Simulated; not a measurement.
**Band extrema and thermoelectric coefficients of MgO (Periclase)**

Aim: where do the bands of MgO (Periclase) have their extrema, how heavy are electrons and holes, and what Seebeck coefficient follows?

Method: DFT PBEsol, scalar-relativistic, plane waves, PAW.

Experimental background.

“Electronic structure of alkaline earth and post-transition metal oxides” (2009, arxiv:0908.1581) quotes from earlier work for MgO, rocksalt (bulk crystal): band gap (literature experimental gap) 7.83 eV [Literature value based on experiment; other listed experimental values range from 7.7 to …].

Most raw output is cut from this account.

The database entry behind the starting cell differs from later determinations by our own check (about 0.1 % long), so it need not match the best structure at ambient conditions.

### 1. Starting point

It takes space group Fm-3m (No. 225, cubic). Conventional cell: a = 4.217 Å, b = 4.217 Å, c = 4.217 Å, α = 90.00°, β = 90.00°, γ = 90.00°. Nearest to Mg lie 6 O at 2.11 Å. Nearest to O lie 6 Mg at 2.11 Å. Farther neighbours and most contacts between anions are not listed.

### 2. A first look on a coarse mesh

A coarse mesh with broad smearing shows cheaply whether there is a gap and how far the cell is from rest. The later settings follow from it.

input.yaml reads:

```yaml
crystal:
  lattice:
    - [0.0, 2.1085, 2.1085]
    - [2.1085, 0.0, 2.1085]
    - [2.1085, 2.1085, 0.0]
  atoms:
    - { symbol: Mg, position: [0.0, 0.0, 0.0] }
    - { symbol: O, position: [0.5, 0.5, 0.5] }
kpoints:
  mp_grid: { grid: [8, 8, 8] }
hamiltonian:
  xc: pbesol
scf:
  occupations: { method: gaussian, width: 0.05 }
output:
  forces: true
  stress: true
  eigenvalues: true
```

Command:

```
dft run input.yaml --threads 8 --pin off --max-ram 16384MiB --backend cpu --events-out ev --progress --plain --runs-dir out
```

Wall time 0.45 s (8 threads of Intel Xeon at 2.70GHz, shared host); peak memory 0.28 GiB; 1.2 s of CPU time.

Numbers from this step:

* free energy: -2475.8713 eV
* pressure: -0.3264 GPa
* energy per atom: -1237.9356 eV
* volume per atom: 9.374 Å³/atom
* VBM k: 0, 0, 0
* CBM k: 0, 0, 0
* gap on the ground-state mesh: 4.600 eV
* direct gap on the ground-state mesh: 4.600 eV

The cell starts near rest (-0.3 GPa), and the mesh shows a gap of 4.60 eV.

### 3. Run at the given cell

The cell keeps its given size, so that the results do not carry the functional's error in volume. Symmetry or small forces leave the ions in place.

input.yaml, the sections that differ from step 2:

```yaml
kpoints:
  mp_grid: { grid: [10, 10, 10] }
scf:
  occupations: { method: gaussian, width: 0.02 }
output:
  forces: true
  stress: true
  eigenvalues: true
  populations: true
# crystal, hamiltonian: as in step 2
```

Elapsed: 0.49 s, on 8 threads; peak memory 0.31 GiB; 1.5 s of CPU time.

This step gave:

```
free energy     : -2475.8714 eV
pressure        : -0.3211 GPa
energy per atom : -1237.9357 eV
```

At this level the gap is 4.60 eV on the k-mesh of the self-consistent run, which can miss the band edges.

### 4. Bands over the whole zone

Transport needs the bands over the whole zone. They are solved at fixed density on 20×20×20 points, with empty bands.

input.yaml, the sections that differ from step 3:

```yaml
kpoints:
  mp_grid: { grid: [10, 10, 10] }
  band_path:
    path:
      - [[0.0, 0.0, 0.0], [0.5, 0.0, 0.5], [0.625, 0.25, 0.625]]
      - [[0.375, 0.375, 0.75], [0.0, 0.0, 0.0], [0.5, 0.5, 0.5], [0.5, 0.25, 0.75], [0.5, 0.0, 0.5]]
    npoints: 8
scf:
  occupations: { method: gaussian, width: 0.01 }
  n_extra_bands: 8
output:
  eigenvalues: true
  boltztrap: { nscf_kmesh: [20, 20, 20] }
checkpoint:
  read: start.run
  write: ck
  compress: false
  write_wavefunctions: false
  write_every: 100000
# crystal, hamiltonian: as in step 3
```

The job ended after 0.89 s (8 threads; peak memory 0.3 GiB).

The electronic bands at the labelled points (eV, zero at the Fermi level of the run; v1 is the highest filled band, c1 the lowest empty one):

```
    point     v3     v2     v1    c1
        Γ  -2.30  -2.30  -2.30  2.30
  halfway  -4.96  -3.04  -3.04  5.65
        X  -6.40  -3.65  -3.65  6.65
  halfway  -6.25  -4.11  -3.60  7.04
        U  -5.81  -5.03  -3.45  7.63
jump to K  -5.81  -5.03  -3.45  7.63
  halfway  -5.26  -3.49  -2.69  5.74
        Γ  -2.30  -2.30  -2.30  2.30
  halfway  -4.99  -2.64  -2.64  4.66
        L  -6.96  -2.95  -2.95  5.43
  halfway  -6.33  -4.25  -3.29  7.21
        W  -5.27  -5.27  -4.08  9.18
  halfway  -6.10  -4.21  -3.87  7.54
        X  -6.40  -3.65  -3.65  6.65
```

On this path the gap is direct, 4.60 eV, with the valence top at Γ and the conduction bottom at Γ.

### 5. Effective masses

The curvature is taken from levels at small steps around each extremum, in 13 directions and at two step lengths.

input.yaml, the sections that differ from step 4:

```yaml
kpoints:
  mp_grid: { grid: [10, 10, 10] }
output:
  eigenvalues: true
  eigenstates:
    kpoints:
      - [0.0, 0.0, 0.0]
      - [0.0, 0.002684626, 0.002684626]
      - [0.002684626, 0.0, 0.002684626]
      - [0.002684626, 0.002684626, 0.0]
      - [0.001898317, 0.001898317, 0.003796634]
      - [-0.001898317, 0.001898317, 0.0]
      - [0.001898317, 0.003796634, 0.001898317]
      - [-0.001898317, 0.0, 0.001898317]
      [... 98 more points cut here ...]
# crystal, hamiltonian, scf, checkpoint: as in step 4
```

Wall time 0.7 s (8 threads); peak memory 0.29 GiB.

Numbers from this step:

```yaml
gap: 4.600 eV
least_direct_gap_at_the_extrema: 4.600 eV
```

Principal masses from central differences at 0.008 and 0.03 1/Å; none where several bands meet, where no mass tensor could be fitted or where the gap at the point is too small for a parabola. Band extrema:

```
      band  point  k1  k2  k3  valleys in the zone  degeneracy  E - E_VBM (eV)  direct gap there (eV)  m1 (m_e)  m2 (m_e)  m3 (m_e)  DOS mass of one valley (m_e)  conductivity mass (m_e)  non-parabolicity (1/eV)
conduction      Γ   0   0   0                    1           1             4.6                    4.6      0.34      0.34      0.34                          0.34                     0.34                        -
   valence      Γ   0   0   0                    1           3               0                    4.6         -         -         -                             -                        -                        -
```

Cartesian directions of the cell. Directional masses, by row:

```
      band  point  branch from the edge  offset from the edge (eV)  m along 100 (m_e)  m along 010 (m_e)  m along 001 (m_e)  m along 110 (m_e)  m along 101 (m_e)  m along 011 (m_e)  m along 111 (m_e)
conduction      Γ                     1                          0               0.34               0.34               0.34               0.34               0.34               0.34               0.34
   valence      Γ                     1                          0               2.09               2.09               2.09               5.68               5.68               5.68               3.61
   valence      Γ                     2                          0               2.09               2.09               2.09               2.09               2.09               2.09               3.61
   valence      Γ                     3                          0              0.381              0.381              0.381              0.341              0.341              0.341               0.33
```

Band alignment, in eV, zero at the valence-band maximum:

```
              energy (eV)
conduction Γ         4.60
   valence Γ         0.00
   valence Γ         0.00
   valence Γ         0.00
```

The refined gap is 4.600 eV, within a few meV of the value on the ground-state mesh. The valence top is threefold here, which spin–orbit coupling would split.

(Continued in part 2 of 2.)

[Launcher and loader lines and one remark on files are left out of these logs.]

[Logs are printed without paths, hosts, clocks, repeated set-up lines and the standing remarks that a program may print on its own settings, such as how far it seeks lower states.]

[Hosts, paths, dates, database ids (printed as entryN), source tags and the programs' standing remarks are cut or masked in the printed files.]
